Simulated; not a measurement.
**MgNi3C: which magnetic order is lowest**

Aim: find out whether MgNi3C carries moments, and which collinear order costs least.

Method: PBEsol; plane-wave spin-polarised DFT, collinear, PAW, self-consistent single point; PAW set soft_1.

**1. The starting structure**

Symmetry: Pm-3m, No. 221, cubic system. The conventional cell has a = 3.809 Å, b = 3.809 Å, c = 3.809 Å, α = 90.00°, β = 90.00°, γ = 90.00°. Nearest to Mg lie 12 Ni at 2.69 Å. Nearest to Ni lie 2 C at 1.90 Å and 8 Ni at 2.69 Å and 4 Mg at 2.69 Å. Nearest to C lie 6 Ni at 1.90 Å. Farther neighbours are not listed.

Coordinates:

```cif
data_structure
_symmetry_space_group_name_H-M 'Pm-3m'
_symmetry_Int_Tables_number 221
_cell_length_a 3.8089
_cell_length_b 3.8089
_cell_length_c 3.8089
_cell_angle_alpha 90.000
_cell_angle_beta 90.000
_cell_angle_gamma 90.000
_cell_volume 55.26
loop_
_atom_site_label
_atom_site_type_symbol
_atom_site_symmetry_multiplicity
_atom_site_Wyckoff_symbol
_atom_site_fract_x
_atom_site_fract_y
_atom_site_fract_z
_atom_site_occupancy
Mg1 Mg 1 a 0.00000 0.00000 0.00000 1
Ni1 Ni 3 c 0.00000 0.50000 0.50000 1
C1 C 1 b 0.50000 0.50000 0.50000 1
```

**2. Order 1, typed as ferro +++**

The density is converged from the given moments; the state reached depends on that start.

All moments start parallel, the simplest order.

File input.yaml:

```yaml
crystal:
  lattice:
    - [3.8089, 0.0, 0.0]
    - [0.0, 3.8089, 0.0]
    - [0.0, 0.0, 3.8089]
  atoms:
    - { symbol: Mg, position: [0.0, 0.0, 0.0] }
    - { symbol: Ni, position: [0.0, 0.5, 0.5], spin: 1.0 }
    - { symbol: Ni, position: [0.5, 0.0, 0.5], spin: 1.0 }
    - { symbol: Ni, position: [0.5, 0.5, 0.0], spin: 1.0 }
    - { symbol: C, position: [0.5, 0.5, 0.5] }
magnetization:
  spin_polarized: true
kpoints:
  mp_grid: { grid: [10, 10, 10] }
hamiltonian:
  xc: pbesol
  pseudopotentials: { kind: paw, paw: { folder: soft_1 }, xc_functional: pbe }
scf:
  occupations: { method: fermi_dirac, width: 0.1 }
  lower_state_search: "off"
checkpoint:
  write: ground.run
  compress: false
  write_wavefunctions: false
  write_every: 100000
```

On the command line:

```
dft run input.yaml --threads 4 --pin off --max-ram 8192MiB --backend cpu --events-out ev --progress --plain --runs-dir out
```

Numbers of over 12 decimals in the logs are rounded to 6 here.

The log of the run:

```text
Engine: dft, aarch64-unknown-linux-gnu
Pseudopotentials: kind: paw
Pseudopotential: Mg, paw, valence charge 10, recommended cutoff 420 eV (normal), soft_1/Mg.paw
Pseudopotential: Ni, paw, valence charge 18, recommended cutoff 420 eV (normal), soft_1/Ni.paw
Pseudopotential: C, paw, valence charge 4, recommended cutoff 420 eV (normal), soft_1/C.paw
Functional definition: PBEsol
  exchange = pbesol_x
  correlation = pbesol_c
Crystal: 5 atoms, lattice volume = 55.258 Å³
Basis set: ecut = 420 eV, 1045 PW (Γ)
Bands: 43, of which v1, the nominal top of the filled ones, is band 34 counted from 1 (33 counted from 0)
Symmetry: 48 space group operations
Space group: Pm-3m (ITA 221), of the structure as read, at distance tolerance 3.8e-5 Å
Magnetic group: BNS 221.92 (UNI 1594), of the structure as read, at distance tolerance 3.8e-5 Å
k-points: 56 of 1000
Non-local potential: Mg, projectors of the file, l = 0: 3, l = 1: 2, l = 2: 1
Non-local potential: Ni, projectors of the file, l = 0: 3, l = 1: 2, l = 2: 3, l = 3: 1
Non-local potential: C, projectors of the file, l = 0: 2, l = 1: 2, l = 2: 1
PAW form: soft (Blöchl's): semilocal exchange-correlation on the pseudo side does not see the compensation charge
PAW frozen core: Mg, regenerated for the run's functional, and the local potential with it (the file was generated under x = pbe(κ = 0.804, μ = 0.219515), c = pbe(β = 0.066725))
PAW frozen core: Ni, regenerated for the run's functional, and the local potential with it (the file was generated under x = pbe(κ = 0.804, μ = 0.219515), c = pbe(β = 0.066725))
PAW frozen core: C, regenerated for the run's functional, and the local potential with it (the file was generated under x = pbe(κ = 0.804, μ = 0.219515), c = pbe(β = 0.066725))
PAW one-centre angular grid: Mg, 110 points (default); XC on 64 Gauss nodes
PAW one-centre angular grid: Ni, 590 points (default); XC on 64 Gauss nodes
PAW one-centre angular grid: C, 110 points (default); XC on 64 Gauss nodes
Initial density: superposition of atomic densities (chi_scale 0.1, normalization cell, long waves kept (reshape's long-wave potential 0.01 eV rms))
Starting moments: Σ|m| = 3 μB on 3 of 5 sites
Initial wavefunctions: pseudopotential atomic-orbital guess
Functional: x = pbesol(κ = 0.804, μ = 0.123457), c = pbesol(β = 0.046)
iter 1 solved again at ethr=1.44e-3 eV; its pass at ethr=3.10e-3 eV (dr2=9.80e-1 eV) is discarded
SCF iter   1: F=—  HF=-19574.557075 eV  |F-HF|=—  |Δ(HF+E_count)|=         —  Δρ=7.06e-2 (↑5.59e-2 ↓7.06e-2)  dr2=9.75e-1  dr2_m=1.69e0  M=1.186 μB ∫|m|=1.322 μB  β_m=0.30  ethr=1.44e-3  ⟨swp⟩=1.0  Hψ=22461  notcnv=0
preconditioner: auto → Kerker (q_TF=auto, 2.824 Å⁻¹)  [metal: Δε(μ)=0.004 eV  Ē_g=8.972 eV  σ=0.100 eV  W_gap=0.01  n_scr=18 (ndim 8)  ℏωp=30.0 eV  f_vac=0.000  D(μ)=3.23/eV (n_scr^D=26)]
spin=Collinear: Kerker preconditioning applied to the charge; magnetization (m = ρ↑ − ρ↓) channel mixes plain (no charge-response kernel on spin).
SCF iter   2: F=—  HF=-19574.496145 eV  |F-HF|=—  |Δ(HF+E_count)|=   6.09e-2  Δρ=4.96e-2 (↑4.93e-2 ↓4.96e-2)  dr2=4.54e-1  dr2_m=1.08e0  M=1.058 μB ∫|m|=1.196 μB  β_m=0.30  ethr=1.43e-3  ⟨swp⟩=2.0  Hψ=5696  notcnv=0
SCF iter   3: F=—  HF=-19574.436179 eV  |F-HF|=—  |Δ(HF+E_count)|=   6.00e-2  Δρ=4.16e-2 (↑3.63e-2 ↓4.16e-2)  dr2=1.04e-1  dr2_m=7.55e-1  M=0.912 μB ∫|m|=1.047 μB  β_m=0.30  ethr=6.68e-4  ⟨swp⟩=2.5  Hψ=7004  notcnv=0  defer=44
SCF iter   4: F=—  HF=-19574.472327 eV  |F-HF|=—  |Δ(HF+E_count)|=   3.61e-2  Δρ=3.27e-2 (↑3.09e-2 ↓3.27e-2)  dr2=4.50e-2  dr2_m=5.05e-1  M=0.813 μB ∫|m|=0.941 μB  β_m=0.30  ethr=1.53e-4  ⟨swp⟩=1.7  Hψ=5937  notcnv=0  defer=84
SCF iter   5: F=—  HF=-19574.486154 eV  |F-HF|=—  |Δ(HF+E_count)|=   1.38e-2  Δρ=2.70e-2 (↑2.70e-2 ↓2.40e-2)  dr2=6.85e-3  dr2_m=3.29e-1  M=0.743 μB ∫|m|=0.861 μB  β_m=0.30  ethr=6.62e-5  ⟨swp⟩=2.0  Hψ=7431  notcnv=0  defer=84
SCF iter   6: F=—  HF=-19574.506099 eV  |F-HF|=—  |Δ(HF+E_count)|=   1.99e-2  Δρ=2.23e-2 (↑2.23e-2 ↓2.06e-2)  dr2=3.09e-3  dr2_m=2.32e-1  M=0.667 μB ∫|m|=0.776 μB  β_m=0.30  ethr=1.01e-5  ⟨swp⟩=1.8  Hψ=5824  notcnv=0  defer=84
SCF iter   7: F=—  HF=-19574.519821 eV  |F-HF|=—  |Δ(HF+E_count)|=   1.37e-2  Δρ=1.88e-2 (↑1.88e-2 ↓1.73e-2)  dr2=1.22e-3  dr2_m=1.65e-1  M=0.603 μB ∫|m|=0.703 μB  β_m=0.30  ethr=4.55e-6  ⟨swp⟩=2.2  Hψ=8471  notcnv=0  defer=84
SCF iter   8: F=—  HF=-19574.528936 eV  |F-HF|=—  |Δ(HF+E_count)|=   9.12e-3  Δρ=1.61e-2 (↑1.48e-2 ↓1.61e-2)  dr2=8.38e-4  dr2_m=1.21e-1  M=0.543 μB ∫|m|=0.634 μB  β_m=0.30  ethr=1.80e-6  ⟨swp⟩=1.5  Hψ=5931  notcnv=0  defer=84
SCF iter   9: F=—  HF=-19574.535928 eV  |F-HF|=—  |Δ(HF+E_count)|=   6.99e-3  Δρ=1.37e-2 (↑1.27e-2 ↓1.37e-2)  dr2=4.84e-4  dr2_m=8.83e-2  M=0.494 μB ∫|m|=0.575 μB  β_m=0.30  ethr=1.23e-6  ⟨swp⟩=2.1  Hψ=7151  notcnv=0  defer=84
[...]
spin-set hold released at iteration 9 (site moments contracting): the magnetisation degrees of freedom join the quasi-Newton model from the next iteration; the mixer history was flushed
[...]
SCF iter  12: F=—  HF=-19574.558348 eV  |F-HF|=—  |Δ(HF+E_count)|=   5.10e-3  Δρ=2.13e-3 (↑2.13e-3 ↓8.49e-4)  dr2=8.49e-4  dr2_m=9.95e-4  M=0.105 μB ∫|m|=0.123 μB  β_m=0.70  ethr=2.26e-7  ⟨swp⟩=2.5  Hψ=9644  notcnv=0  defer=126
SCF iter  13: F=—  HF=-19574.558958 eV  |F-HF|=—  |Δ(HF+E_count)|=   6.10e-4  Δρ=1.15e-3 (↑1.15e-3 ↓4.70e-4)  dr2=2.86e-4  dr2_m=2.87e-4  M=0.059 μB ∫|m|=0.068 μB  β_m=0.85  ethr=2.26e-7  ⟨swp⟩=2.0  Hψ=7676  notcnv=0  defer=157
SCF iter  14: F=—  HF=-19574.559203 eV  |F-HF|=—  |Δ(HF+E_count)|=   2.45e-4  Δρ=1.25e-4 (↑8.92e-5 ↓1.25e-4)  dr2=4.41e-6  dr2_m=3.38e-6  M=0.005 μB ∫|m|=0.006 μB  β_m=0.93  ethr=2.26e-7  ⟨swp⟩=2.0  Hψ=7427  notcnv=0  defer=169
SCF iter  15: F=—  HF=-19574.559218 eV  |F-HF|=—  |Δ(HF+E_count)|=   1.42e-5  Δρ=1.28e-4 (↑1.01e-4 ↓1.28e-4)  dr2=1.62e-5  dr2_m=4.67e-7  M=0.002 μB ∫|m|=0.002 μB  β_m=0.93  ethr=6.49e-9  ⟨swp⟩=2.0  Hψ=8564  notcnv=0  defer=186
SCF iter  16: F=—  HF=-19574.559216 eV  |F-HF|=—  |Δ(HF+E_count)|=   1.93e-6  Δρ=3.52e-5 (↑1.28e-5 ↓3.52e-5)  dr2=1.57e-7  dr2_m=2.79e-7  M=-0.001 μB ∫|m|=0.001 μB  β_m=0.96  ethr=6.49e-9  ⟨swp⟩=2.0  Hψ=7381  notcnv=0  defer=186
iter 17 did not close the SCF: its close was put off for a magnetic moment that had not settled (scf_convergence_deferred on its scf_iter line)
SCF iter  17: F=-19574.559216 eV  HF=-19574.559216 eV  |F-HF|=2.15e-8  |Δ(HF+E_count)|=   1.26e-7  Δρ=1.03e-5 (↑1.68e-6 ↓1.03e-5)  dr2=3.20e-8  dr2_m=1.51e-8  M=-0.000 μB ∫|m|=0.000 μB  β_m=0.98  ethr=1.47e-10  ⟨swp⟩=2.7  Hψ=11019  notcnv=0
iter 18 did not close the SCF: its close was put off for a magnetic moment that had not settled (scf_convergence_deferred on its scf_iter line)
SCF iter  18: F=-19574.559216 eV  HF=-19574.559216 eV  |F-HF|=1.86e-10  |Δ(HF+E_count)|=   2.26e-9  Δρ=7.97e-7 (↑4.92e-7 ↓7.97e-7)  dr2=3.02e-10  dr2_m=1.55e-10  M=-0.000 μB ∫|m|=0.000 μB  β_m=0.99  ethr=4.71e-11  ⟨swp⟩=1.0  Hψ=10768  notcnv=0
SCF iter  19: F=-19574.559216 eV  HF=-19574.559216 eV  |F-HF|=3.64e-11  |Δ(HF+E_count)|=  1.46e-11  Δρ=1.25e-7 (↑1.22e-7 ↓1.25e-7)  dr2=4.44e-11  dr2_m=1.20e-12  M=0.000 μB ∫|m|=0.000 μB  ethr=1.00e-12  ⟨swp⟩=1.7  Hψ=13371  notcnv=0
WARN: the starting moments were not kept: the SCF closed with an absolute magnetisation of 2.0e-6 μB, where they sum to 3 μB in size (3 sites). That is at most 0.1 of that sum. Measured as dr2_m measures the in/out step, that magnetisation stands 2.7e-12 eV from none, at or under the dr2_threshold of 1.0e-7 eV: it is no larger than a step whose dr2_m would equal this threshold. The system may hold no moment; this SCF [...]
SCF 1 converged in 19 iterations: F = -19574.559216 eV  dr2 = 4.44e-11
  greatest PAW one-centre occupation: 1.001 electrons in one spin orbital (limit 2), on the Ni atom at site 2 (counted from 0), in its partial waves of l = 1
SCF converged after 19 iterations
Magnetization: 0.0000 μB (34.0000 up, 34.0000 down)
Absolute magnetization: 0.0000 μB (∫|ρ↑−ρ↓|, with the PAW one-centre terms)
Spin contamination: 0.0000 ħ² per cell (⟨S²⟩ above its minimum at these occupations)
Per-site moments (μB) at R_I (Å): [(-8.826036675758608e-8, 1.110986), (5.206433890095551e-7, 0.785586), (5.206433891760704e-7, 0.785586), (5.206433889300883e-7, 0.785586), (-6.251857431603921e-8, 0.785586)]
Free energy (F): -19574.559216 eV
Harris-Foulkes:  -19574.559216 eV  (|F-HF|=3.64e-11)
Internal energy: -19574.433021 eV  (E = F + TS)
E sigma→0 (E₀):  -19574.496118 eV
Entropy (-TS):   -0.126195 eV (-25.239 meV/atom)
Fermi energy:    14.259714 eV
--- Per-component energies (eV) ---
  E_band       = -1307.369647
  E_kinetic    = 1180.479725
  E_local      = -11211.784795  (includes V_loc(G=0)·N_el)
  E_nonlocal   = -127.335544
  E_hartree    = 5611.145744
  E_xc         = -410.776350
  E_vxc        = -529.717888  (∫ρ·V_xc dr)
  E_paw        = -5252.241953  (= ΣΔE_a)
  E_vpaw       = -1841.305213  (= ΣTr[D̂ρ^β])
  E_aug_tail   = 0.002595  (compensation charges beyond the density's cutoff)
  E_ewald      = -9364.594273
  E_core_change = 0.671831  (= ΣΔE_core)
  E_smearing   = -0.126195  (= −TS)
  E_closure    = 0.000000  (closes the sum)
  Σ components = -19574.559216   (vs F -19574.559216, Δ=0.00e0)
```

Wall time 9 s (4 threads of Arm Neoverse V1, shared host); peak memory 0.5 GiB.

The site moment vanishes on all atoms.

The run ends non-magnetic by the rule used here (no moment over 0.15 μB; the largest is 0.000).

**3. Start 2: ferri ++−**

Now an order with opposed moments, at the same cutoff and smearing.

Edit input.yaml of step 2 so:

```diff
@@ -9,3 +9,3 @@
     - { symbol: Ni, position: [0.5, 0.0, 0.5], spin: 1.0 }
-    - { symbol: Ni, position: [0.5, 0.5, 0.0], spin: 1.0 }
+    - { symbol: Ni, position: [0.5, 0.5, 0.0], spin: -1.0 }
     - { symbol: C, position: [0.5, 0.5, 0.5] }
```

The log of the run:

```text
[...]
Crystal: 5 atoms, lattice volume = 55.258 Å³
Basis set: ecut = 420 eV, 1045 PW (Γ)
Bands: 43, of which v1, the nominal top of the filled ones, is band 34 counted from 1 (33 counted from 0)
Symmetry: 16 space group operations
[...]
k-points: 126 of 1000
[...]
Starting moments: Σ|m| = 3 μB on 3 of 5 sites
[...]
SCF iter  23: F=-19574.559216 eV  HF=-19574.559216 eV  |F-HF|=2.28e-9  |Δ(HF+E_count)|=   5.67e-9  Δρ=1.43e-6 (↑1.43e-6 ↓1.09e-6)  dr2=2.58e-9  dr2_m=3.05e-11  M=0.000 μB ∫|m|=0.000 μB  ethr=1.47e-10  ⟨swp⟩=2.2  Hψ=20631  notcnv=0
[...]
SCF 1 converged in 23 iterations: F = -19574.559216 eV  dr2 = 2.58e-9
[...]
SCF converged after 23 iterations
Magnetization: 0.0000 μB (34.0000 up, 34.0000 down)
Absolute magnetization: 0.0000 μB (∫|ρ↑−ρ↓|, with the PAW one-centre terms)
[...]
Per-site moments (μB) at R_I (Å): [(-9.891388811737927e-8, 1.110986), (2.4955503528772765e-6, 0.785586), (2.4955503527661313e-6, 0.785586), (-3.2288088694633366e-7, 0.785586), (-4.2492724321467747e-7, 0.785586)]
Free energy (F): -19574.559216 eV
[...]
Internal energy: -19574.433021 eV  (E = F + TS)
E sigma→0 (E₀):  -19574.496118 eV
Entropy (-TS):   -0.126195 eV (-25.239 meV/atom)
Fermi energy:    14.259716 eV
[...]
```

Elapsed: 17 s, on 4 threads; peak memory 0.67 GiB.

The site moment vanishes on all atoms.

The run ends non-magnetic by the rule used here (no moment over 0.15 μB; the largest is 0.000).

**4. Results**

```json
{
 "lowest state found": "non-magnetic",
 "starts that kept a moment": "0 of 2"
}
```

In words: None of the 2 starts keeps a moment, so these runs find no magnetism at this level; orders in larger cells may still exist. The runs' energies spread over under 0.001 meV an atom.

What this leaves open: Only free energies at a smearing of 0.1 eV are compared; with states at the Fermi level the differences shift at zero width. Only 1 distinct collinear end states were compared; further patterns, canted and longer-period orders are not in the ranking. The cell is a database entry; whether it is the phase that this substance takes at low temperature was not checked, so the results belong to this structure alone. The program's own search for lower states was off in the run that this rests on.

[Logs and program files are shortened in this print: banners, set-up blocks, solver, clock and traceback lines can be left out without a mark of their own.]

[Logs are printed without paths, hosts, clocks, repeated set-up lines and the standing remarks that a program may print on its own settings, such as how far it seeks lower states.]

[Hosts, paths, dates, database ids (printed as entryN), source tags and the programs' standing remarks are cut or masked in the printed files.]

[Where a cell is said to come from a database of computed structures, the database is the Materials Project.]
